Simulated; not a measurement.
# Localised basis functions on Cu3Au-type ZrHg3, size series (32 atoms)

Wanted: errors and times of a linear-scaling basis for Cu3Au-type ZrHg3, size series (32 atoms). A setting counts as converged where the r.m.s. difference of forces stays under 1 % of the r.m.s. force.

Method: Kohn-Sham DFT, PBE, PAW (set soft_2), plane waves.

## (1) Starting point

The cell holds 32 atoms: 8 Zr and 24 Hg. Its edges and angles: a = 8.730 Å, b = 8.730 Å, c = 8.730 Å, α = 90.0°, β = 90.0°, γ = 90.0°. It derives from ZrHg3 (Cu3Au-type), repeated 2×2×2. Cu3Au-type ZrHg3 (cell 4.365, 4.365, 4.365, 90, 90, 90), 2 x 2 x 2 conventional cells; every coordinate displaced by a Gaussian of 0.03 Å.

What the set-up can't give: Spin–orbit coupling is left out, which matters for the levels of the heavy elements.

## (2) Plane-wave single point

The first run uses the default basis; a harder plane-wave run follows as the reference for the support functions.

Contents of input.yaml:

```yaml
crystal:
  lattice:
    - [8.7304, 0.0, 0.0]
    - [0.0, 8.7304, 0.0]
    - [0.0, 0.0, 8.7304]
  atoms:
    - { symbol: Zr, position: [0.99624, 0.00075, 0.00062] }
    - { symbol: Hg, position: [0.99708, 0.24789, 0.25248] }
    - { symbol: Hg, position: [0.25492, 0.99847, 0.25045] }
    - { symbol: Hg, position: [0.25089, 0.25707, 0.99908] }
    - { symbol: Zr, position: [0.9998, 0.00616, 0.50054] }
    - { symbol: Hg, position: [0.99586, 0.24811, 0.74805] }
    - { symbol: Hg, position: [0.24776, 0.00041, 0.74693] }
    - { symbol: Hg, position: [0.25614, 0.24677, 0.49946] }
    - { symbol: Zr, position: [0.0003, 0.49683, 0.99995] }
    - { symbol: Hg, position: [0.0014, 0.7462, 0.25] }
    - { symbol: Hg, position: [0.24952, 0.50042, 0.25292] }
    - { symbol: Hg, position: [0.2471, 0.74989, 0.00044] }
    - { symbol: Zr, position: [0.9989, 0.49855, 0.50597] }
    - { symbol: Hg, position: [0.99468, 0.74999, 0.75278] }
    - { symbol: Hg, position: [0.243, 0.4975, 0.74705] }
    - { symbol: Hg, position: [0.24871, 0.75073, 0.50142] }
    - { symbol: Zr, position: [0.49742, 0.00035, 0.99502] }
    - { symbol: Hg, position: [0.49969, 0.24483, 0.2538] }
    - { symbol: Hg, position: [0.75094, 0.00066, 0.25051] }
    - { symbol: Hg, position: [0.75579, 0.2526, 0.99798] }
    - { symbol: Zr, position: [0.50121, 0.99497, 0.50058] }
    - { symbol: Hg, position: [0.50502, 0.25487, 0.74366] }
    - { symbol: Hg, position: [0.75151, 0.99652, 0.75493] }
    - { symbol: Hg, position: [0.74707, 0.2465, 0.50137] }
    - { symbol: Zr, position: [0.49908, 0.49799, 0.99983] }
    - { symbol: Hg, position: [0.49689, 0.75079, 0.25704] }
    - { symbol: Hg, position: [0.75278, 0.50019, 0.25405] }
    - { symbol: Hg, position: [0.74893, 0.75454, 0.00449] }
    - { symbol: Zr, position: [0.50015, 0.50071, 0.50154] }
    - { symbol: Hg, position: [0.49996, 0.7499, 0.74725] }
    - { symbol: Hg, position: [0.74748, 0.49607, 0.74853] }
    - { symbol: Hg, position: [0.75025, 0.75127, 0.50077] }
kpoints:
  mp_grid: { grid: [2, 2, 2] }
hamiltonian:
  xc: pbe
scf:
  occupations: { method: methfessel_paxton, width: 0.15 }
output:
  forces: true
  stress: true
  populations: true
  dos:
    method: { smearing: { sigma: 0.1 } }
    de: 0.1
    projected: { site_lists: { Hg: [Hg], Zr: [Zr] } }
  eigenvalues: true
  write_density: true
  write_potential: true
  volumetric_format: npy
  elf: true
```

Command:

```bash
$ dft run input.yaml --threads 4 --pin off --max-ram 8192MiB --backend cpu --events-out ev --progress --plain --runs-dir out
```

Numbers of over 12 decimals in the logs are rounded to 6 here.

Output:

```text
Engine: dft, aarch64-unknown-linux-gnu
Pseudopotentials: kind: paw
Pseudopotential: Zr, paw, valence charge 12, recommended cutoff 420 eV (normal), Zr.paw
Pseudopotential: Hg, paw, valence charge 20, recommended cutoff 420 eV (normal), Hg.paw
Functional definition: PBE
  parameter kappa = 0.804
  parameter beta = 0.066725
  exchange = pbe_x(kappa = kappa, mu = beta*pi^2/3)
  correlation = pbe_c(beta = beta)
Crystal: 32 atoms, lattice volume = 665.430 Å³
Basis set: ecut = 420 eV, 13037 PW (Γ), exchange–correlation on 120×120×120 points (8 copies of the dense FFT grid, shifted against one another)
Bands: 346, of which v1, the nominal top of the filled ones, is band 288 counted from 1 (287 counted from 0)
Symmetry: 1 space group operations
Space group: P1 (ITA 1), of the structure as read, at distance tolerance 8.7e-5 Å
k-points: 8
Non-local potential: Zr, projectors of the file, l = 0: 3, l = 1: 2, l = 2: 2, l = 3: 2
Non-local potential: Hg, projectors of the file, l = 0: 3, l = 1: 2, l = 2: 2, l = 3: 1
PAW form: soft (Blöchl's): semilocal exchange-correlation on the pseudo side does not see the compensation charge
PAW one-centre angular grid: Zr, 590 points (default); XC on 64 Gauss nodes
PAW one-centre angular grid: Hg, 590 points (default); XC on 64 Gauss nodes
Initial density: superposition of atomic densities (neutral atoms: chi_scale 0, normalization atom), corrected by the library's trained network
Initial wavefunctions: pseudopotential atomic-orbital guess
Functional: x = pbe(κ = 0.804, μ = 0.219515), c = pbe(β = 0.066725)
SCF iter   1: F=—  HF=-364993.862813 eV  |F-HF|=—  |Δ(HF+E_count)|=         —  Δρ=1.97e-3  dr2=3.50e-2  ethr=1.77e-3  ⟨swp⟩=5.0  Hψ=8475  notcnv=0  defer=47
preconditioner: auto → Kerker (q_TF=auto, 2.663 Å⁻¹)  [metal: Δε(μ)=0.013 eV  Ē_g=12.158 eV  σ=0.150 eV  W_gap=0.07  n_scr=202 (ndim 8)  ℏωp=27.6 eV  f_vac=0.000  D(μ)=57.27/eV (n_scr^D=738)]
SCF iter   2: F=—  HF=-364993.876525 eV  |F-HF|=—  |Δ(HF+E_count)|=   1.37e-2  S|Δr|=    0.00e0  Δρ=1.27e-3  dr2=1.75e-2  ethr=6.08e-6  ⟨swp⟩=2.0  Hψ=4316  notcnv=0  defer=47
SCF iter   3: F=—  HF=-364993.874559 eV  |F-HF|=—  |Δ(HF+E_count)|=   1.97e-3  S|Δr|=    0.00e0  Δρ=2.85e-4  dr2=7.28e-4  ethr=3.03e-6  ⟨swp⟩=2.0  Hψ=3679  notcnv=0  defer=47
SCF iter   4: F=—  HF=-364993.874439 eV  |F-HF|=—  |Δ(HF+E_count)|=   1.20e-4  S|Δr|=    0.00e0  Δρ=8.09e-5  dr2=8.10e-5  ethr=1.26e-7  ⟨swp⟩=2.0  Hψ=3908  notcnv=0  defer=47
SCF iter   5: F=—  HF=-364993.873770 eV  |F-HF|=—  |Δ(HF+E_count)|=   6.69e-4  S|Δr|=    0.00e0  Δρ=2.66e-5  dr2=6.70e-6  ethr=1.41e-8  ⟨swp⟩=2.1  Hψ=3642  notcnv=0  defer=47
SCF iter   6: F=—  HF=-364993.873771 eV  |F-HF|=—  |Δ(HF+E_count)|=   6.06e-7  S|Δr|=    0.00e0  Δρ=9.67e-6  dr2=8.54e-7  ethr=1.16e-9  ⟨swp⟩=2.1  Hψ=3687  notcnv=0  defer=47
SCF iter   7: F=-364993.873771 eV  HF=-364993.873771 eV  |F-HF|=6.98e-10  |Δ(HF+E_count)|=   8.91e-8  S|Δr|=    0.00e0  Δρ=3.06e-6  dr2=6.49e-8  ethr=1.74e-11  ⟨swp⟩=11.2  Hψ=17774  notcnv=0
SCF 1 converged in 7 iterations: F = -364993.873771 eV  dr2 = 6.49e-8
  greatest PAW one-centre occupation: 1.000 electrons in one spin orbital (limit 2), on the Hg atom at site 5 (counted from 0), in its partial waves of l = 0
SCF converged after 7 iterations
Stability not checked: this state was not tested for a lower state beside it, because cold or Methfessel-Paxton smearing, or corrected tetrahedra, fill the levels in a way that the test cannot read (fill_not_monotonic; see scf.lower_state_search)
Free energy (F): -364993.873771 eV
Harris-Foulkes:  -364993.873771 eV  (|F-HF|=6.98e-10)
Internal energy: -364993.780147 eV  (E = F + TS)
E sigma→0 (E₀):  -364993.850365 eV
Entropy (-TS):   -0.093624 eV (-2.926 meV/atom)
Fermi energy:    17.185660 eV
Step filling:    the computed levels leave a gap of 0.0084 eV = 0.1 smearing widths at the electron count; against every level under it full and every level over it empty, smearing changes F+E_penalty+E_count by -7.713 meV and its σ→0 estimate by +15.693 meV
--- Per-component energies (eV) ---
  E_band       = -8840.956498
  E_kinetic    = 17179.648001
  E_local      = -62355.308303  (includes V_loc(G=0)·N_el)
  E_nonlocal   = 2338.340443
  E_hartree    = 26530.340652
  E_xc         = -6615.461734
  E_vxc        = -7867.867181  (∫ρ·V_xc dr)
  E_paw        = -262273.085022  (= ΣΔE_a)
  E_vpaw       = -11196.506518  (= ΣTr[D̂ρ^β])
  E_aug_tail   = 0.022324  (compensation charges beyond the density's cutoff)
  E_ewald      = -79798.276508
  E_smearing   = -0.093624  (= −TS)
  E_closure    = 0.000000  (closes the sum)
  Σ components = -364993.873771   (vs F -364993.873771, Δ=0.00e0)
--- Forces (eV/Å), atoms counted from 1 ---
  atom   1  Zr     0.31969235    -0.00579015     0.14947679
  atom   2  Hg     0.17371292     0.04876198    -0.05351314
  atom   3  Hg    -0.22905263     0.04797558    -0.14075611
  atom   4  Hg     0.02848218    -0.24908598     0.01602718
  atom   5  Zr    -0.06170595    -0.28771091    -0.14764963
  atom   6  Hg     0.16124943    -0.03875681     0.05003965
  atom   7  Hg     0.05194681     0.04295686     0.22033529
  atom   8  Hg    -0.17675654     0.08294862    -0.00602858
  atom   9  Zr    -0.10069270     0.21159465    -0.00554971
  atom  10  Hg    -0.01924142     0.10180993     0.06814659
  atom  11  Hg     0.00719789    -0.06027811    -0.03624599
  atom  12  Hg     0.14579671     0.03546264    -0.07194710
  atom  13  Zr     0.02791660    -0.06174122    -0.21859518
  atom  14  Hg     0.09756593    -0.03830667    -0.04831110
[...]
atom  31  Hg     0.05424767     0.24158441     0.13029119
  atom  32  Hg     0.12195887    -0.02850824    -0.00837123
  max |Σ_I F_I| component: 3.15e-5 eV/Å
--- Stress (GPa, compression-positive) ---
        5.847829       0.013702       0.006867
        0.013702       5.851133      -0.002235
        0.006867      -0.002235       5.861768
  P = ⅓ Tr σ = 5.8536 GPa (58.536 kbar)
--- Band table (eV; the first three rows and the last of 8) ---
  k-point 0: bands = ["-97.9886", "-97.9779", "-97.9730", "-97.9723", [... 330 levels ...], "22.6158", "22.6325", "22.6588", "22.6688", "22.6876", "22.6950", "22.6955", "22.7179", "22.7307", "22.7558", "22.7695", "22.7912"]
[...]
--- Löwdin populations: 32 sites ---
  site symbol       q [e]
     0     Zr     12.6959
     1     Hg     19.3053
     2     Hg     19.3138
[...]
31     Hg     19.3057
  spilling = 0.019200 (of n_electrons = 576.000000)
```

The job ended after 71 s (4 threads of Arm Neoverse V1, shared host; peak memory 4.2 GiB).

The run gave:

```
free energy                             : -364993.8738 eV
free energy per atom                    : -11406.0586 eV/atom
SCF cycles                              : 7
pressure                                : 5.854 GPa
r.m.s. force component                  : 0.1362 eV/Å
longest force                           : 0.4364 eV/Å
Fermi energy                            : 17.19 eV
levels partly filled by over 2 per cent : 54
spilling of the projection              : 0.0192
```

The r.m.s. force component of 0.14 eV/Å sets the scale for the differences below.

## (3) Plane waves at 750 eV (750 eV)

The grid of the support functions holds more waves than the default cutoff, so they are judged against a harder plane-wave run.

input.yaml, the sections that differ from step 2:

```yaml
output:
  forces: true
  eigenvalues: true
basis:
  ecutwfc: "750 eV"
# crystal, kpoints, hamiltonian, scf: as in step 2
```

Output:

```text
[...]
Crystal: 32 atoms, lattice volume = 665.430 Å³
Basis set: ecut = 750 eV, 31103 PW (Γ), exchange–correlation on 160×160×160 points (8 copies of the dense FFT grid, shifted against one another)
Bands: 346, of which v1, the nominal top of the filled ones, is band 288 counted from 1 (287 counted from 0)
Symmetry: 1 space group operations
[...]
k-points: 8
[...]
SCF iter   1: F=—  HF=-364993.914773 eV  |F-HF|=—  |Δ(HF+E_count)|=         —  Δρ=1.94e-3  dr2=3.45e-2  ethr=1.77e-3  ⟨swp⟩=5.0  Hψ=8563  notcnv=0  defer=47
[...]
SCF iter   6: F=—  HF=-364993.924841 eV  |F-HF|=—  |Δ(HF+E_count)|=   3.43e-4  S|Δr|=    0.00e0  Δρ=9.67e-6  dr2=9.17e-7  ethr=1.40e-9  ⟨swp⟩=2.0  Hψ=3715  notcnv=0  defer=47
SCF iter   7: F=-364993.924841 eV  HF=-364993.924841 eV  |F-HF|=2.27e-9  |Δ(HF+E_count)|=   1.23e-7  S|Δr|=    0.00e0  Δρ=2.87e-6  dr2=6.09e-8  ethr=1.74e-11  ⟨swp⟩=8.1  Hψ=11672  notcnv=0
SCF 1 converged in 7 iterations: F = -364993.924841 eV  dr2 = 6.09e-8
[...]
SCF converged after 7 iterations
[...]
Free energy (F): -364993.924841 eV
[...]
Internal energy: -364993.831185 eV  (E = F + TS)
E sigma→0 (E₀):  -364993.901427 eV
Entropy (-TS):   -0.093656 eV (-2.927 meV/atom)
Fermi energy:    17.185195 eV
[...]
Σ components = -364993.924841   (vs F -364993.924841, Δ=0.00e0)
--- Forces (eV/Å), atoms counted from 1 ---
  atom   1  Zr     0.31943552    -0.00580113     0.14941461
  atom   2  Hg     0.17376927     0.04866247    -0.05348782
  atom   3  Hg    -0.22899349     0.04800829    -0.14077166
  atom   4  Hg     0.02854354    -0.24899839     0.01599805
[...]
atom  32  Hg     0.12191095    -0.02850754    -0.00834494
  max |Σ_I F_I| component: 3.00e-5 eV/Å
--- Band table (eV; the first three rows and the last of 8) ---
[...]
```

It took 92 s on 4 threads; peak memory 6 GiB; 6 min of CPU time.

The program notes that it cut back its work space to fit the memory limit.

Forces differ from the reference by 0.065 meV/Å r.m.s., 0.048 % of their size, well within a tolerance of 1 %; the energy by -1.6 meV/atom.

## (4) Support functions medium

The cell is solved in localised support functions. The level medium gives here a grid of 48×48×48 points and a radius of 4.11 Å. Besides, the program derives a nominal cutoff of 420 eV for this run, against the reference's 750.

This step: Kohn-Sham DFT, PBE, PAW (set soft_2), localised support functions (medium).

input.yaml, the sections that differ from step 3:

```yaml
scf:
  occupations: { method: methfessel_paxton, width: 0.15 }
  eigensolver: { kind: { support_functions: { accuracy: medium } } }
  max_iter: 150
output:
  forces: true
# crystal, kpoints, hamiltonian: as in step 3
# basis: removed
```

Output:

```text
Warning: scf.eigensolver.kind.support_functions: disabling space-group detection — the functions' gradient is summed over unrotated k-points, so no spatial operation reduces the k-mesh or symmetrises the density; time reversal is kept, so that k and −k are solved as one point where they differ and the mesh holds both, and exact exchange and, on two spinor components, a DFT+U term hold to it where the run has them: [...]
settings of this run that can trade accuracy for cost: scf.eigensolver.kind.support_functions [...]
[...]
Crystal: 32 atoms, lattice volume = 665.430 Å³
Basis set: ecut = 420 eV, 13037 PW (Γ), exchange–correlation on 128×128×128 points (8 copies of the dense FFT grid, shifted against one another)
Bands: 346, of which v1, the nominal top of the filled ones, is band 288 counted from 1 (287 counted from 0)
Symmetry: 1 space group operations
k-points: 8
[...]
Eigensolver: Support functions (medium, 48×48×48 points, laid for a spacing of at most 0.228497 Å, radius 4.111708 Å, 2 species' potentials softened for the grid, 2 wholly corrected for its errors in the mean over positions, 2 with the egg-box correction, energy correction by stochastic trace)
[...]
SCF iter   1: F=—  HF=-365005.009566 eV  |F-HF|=—  |Δ(HF+E_count)|=         —  Δρ=9.68e-2  dr2=1.85e2  ethr=1.00e-1
[...]
SCF iter  11: F=—  HF=-364993.880934 eV  |F-HF|=—  |Δ(HF+E_count)|=   2.90e-3  S|Δr|=    0.00e0  Δρ=1.52e-5  dr2=1.17e-6  ethr=2.13e-9  κ⁻¹=6.4e-8(r=7)
SCF iter  12: F=-364993.883327 eV  HF=-364993.883327 eV  |F-HF|=7.49e-8  |Δ(HF+E_count)|=   2.39e-3  S|Δr|=    0.00e0  Δρ=4.77e-6  dr2=1.47e-7  ethr=2.03e-10
SCF 1 converged in 12 iterations: F = -364993.923587 eV  dr2 = 1.47e-7
[...]
SCF converged after 12 iterations
[...]
Free energy (F): -364993.923587 eV
[...]
Internal energy: -364993.830570 eV  (E = F + TS)
E sigma→0 (E₀):  -364993.900333 eV
Entropy (-TS):   -0.093018 eV (-2.907 meV/atom)
Fermi energy:    17.185739 eV
[...]
Σ components = -364993.923587   (vs F -364993.923587, Δ=0.00e0)
--- Forces (eV/Å), atoms counted from 1 ---
  atom   1  Zr     0.32000750    -0.00531354     0.15022225
  atom   2  Hg     0.17394363     0.04896022    -0.05301101
  atom   3  Hg    -0.22852152     0.04849640    -0.14046956
  atom   4  Hg     0.02889768    -0.24841510     0.01600417
[...]
atom  32  Hg     0.12221482    -0.02816462    -0.00759096
  max |Σ_I F_I| component: 1.76e-2 eV/Å
--- Band table (eV; the first three rows and the last of 8) ---
[...]
guard bands above this table: 49 of the run's 346 bands (output.publish_guard_bands: true publishes all)
[...]
```

Elapsed: 2.3 min, on 4 threads; peak memory 2.8 GiB.

The program notes that the band table was not solved further than the SCF left it and it switched symmetry off.

Keys that differ from the reference: basis.ecutwfc removed, support_functions.accuracy = "medium" and scf.max_iter = 150.

Forces differ from the reference by 0.65 meV/Å r.m.s., 0.47 % of their size, within a tolerance of 1 %. It took 1.5 times the reference's time (shared host, so rough). The two runs also began from different starting densities, which bears on cycles and time.

## (5) Support functions low

The level low is asked for. Here it resolves to the same grid and radius as in the run with support functions medium, so the basis is not new. Besides, the program derives a nominal cutoff of 420 eV for this run, against the reference's 750.

This step: Kohn-Sham DFT, PBE, PAW (set soft_2), localised support functions (low).

input.yaml, the sections that differ from step 4:

```yaml
scf:
  occupations: { method: methfessel_paxton, width: 0.15 }
  eigensolver: { kind: { support_functions: { accuracy: low } } }
  max_iter: 150
# crystal, kpoints, hamiltonian, output: as in step 4
```

Output:

```text
[...]
Crystal: 32 atoms, lattice volume = 665.430 Å³
Basis set: ecut = 420 eV, 13037 PW (Γ), exchange–correlation on 128×128×128 points (8 copies of the dense FFT grid, shifted against one another)
Bands: 346, of which v1, the nominal top of the filled ones, is band 288 counted from 1 (287 counted from 0)
Symmetry: 1 space group operations
k-points: 8
[...]
Eigensolver: Support functions (low, 48×48×48 points, laid for a spacing of at most 0.228497 Å, radius 4.111708 Å, 2 species' potentials softened for the grid, 2 wholly corrected for its errors in the mean over positions, 2 with the egg-box correction, energy correction by stochastic trace)
[...]
SCF iter   1: F=—  HF=-365005.009566 eV  |F-HF|=—  |Δ(HF+E_count)|=         —  Δρ=9.68e-2  dr2=1.85e2  ethr=1.00e-1
[...]
SCF iter  10: F=—  HF=-364993.878039 eV  |F-HF|=—  |Δ(HF+E_count)|=   3.82e-3  S|Δr|=    0.00e0  Δρ=4.52e-5  dr2=1.22e-5  ethr=2.53e-8  κ⁻¹=3.5e-7(r=7)
SCF iter  11: F=-364993.880933 eV  HF=-364993.880934 eV  |F-HF|=5.47e-7  |Δ(HF+E_count)|=   2.90e-3  S|Δr|=    0.00e0  Δρ=1.52e-5  dr2=1.17e-6  ethr=2.13e-9
SCF 1 converged in 11 iterations: F = -364993.923404 eV  dr2 = 1.17e-6
[...]
SCF converged after 11 iterations
[...]
Free energy (F): -364993.923404 eV
[...]
Internal energy: -364993.830408 eV  (E = F + TS)
E sigma→0 (E₀):  -364993.900155 eV
Entropy (-TS):   -0.092996 eV (-2.906 meV/atom)
Fermi energy:    17.185807 eV
[...]
Σ components = -364993.923404   (vs F -364993.923404, Δ=0.00e0)
--- Forces (eV/Å), atoms counted from 1 ---
  atom   1  Zr     0.32003622    -0.00539679     0.15021716
  atom   2  Hg     0.17391077     0.04905640    -0.05302351
  atom   3  Hg    -0.22852878     0.04844835    -0.14039825
  atom   4  Hg     0.02889592    -0.24848518     0.01597594
[...]
atom  32  Hg     0.12229106    -0.02818293    -0.00769516
  max |Σ_I F_I| component: 1.79e-2 eV/Å
--- Band table (eV; the first three rows and the last of 8) ---
[...]
```

Elapsed: 2.1 min, on 4 threads; peak memory 2.8 GiB.

Keys that differ from the reference: basis.ecutwfc removed, support_functions.accuracy = "low" and scf.max_iter = 150.

Forces differ from the reference by 0.66 meV/Å r.m.s., 0.49 % of their size, within a tolerance of 1 %. It took 1.4 times the reference's time (shared host, so rough). The two runs also began from different starting densities, which bears on cycles and time.

(Part 1 of 3 ends here.)

[Logs are printed without paths, hosts, clocks, repeated set-up lines and the standing remarks that a program may print on its own settings, such as how far it seeks lower states.]

[Hosts, paths, dates, database ids (printed as entryN), source tags and the programs' standing remarks are cut or masked in the printed files.]
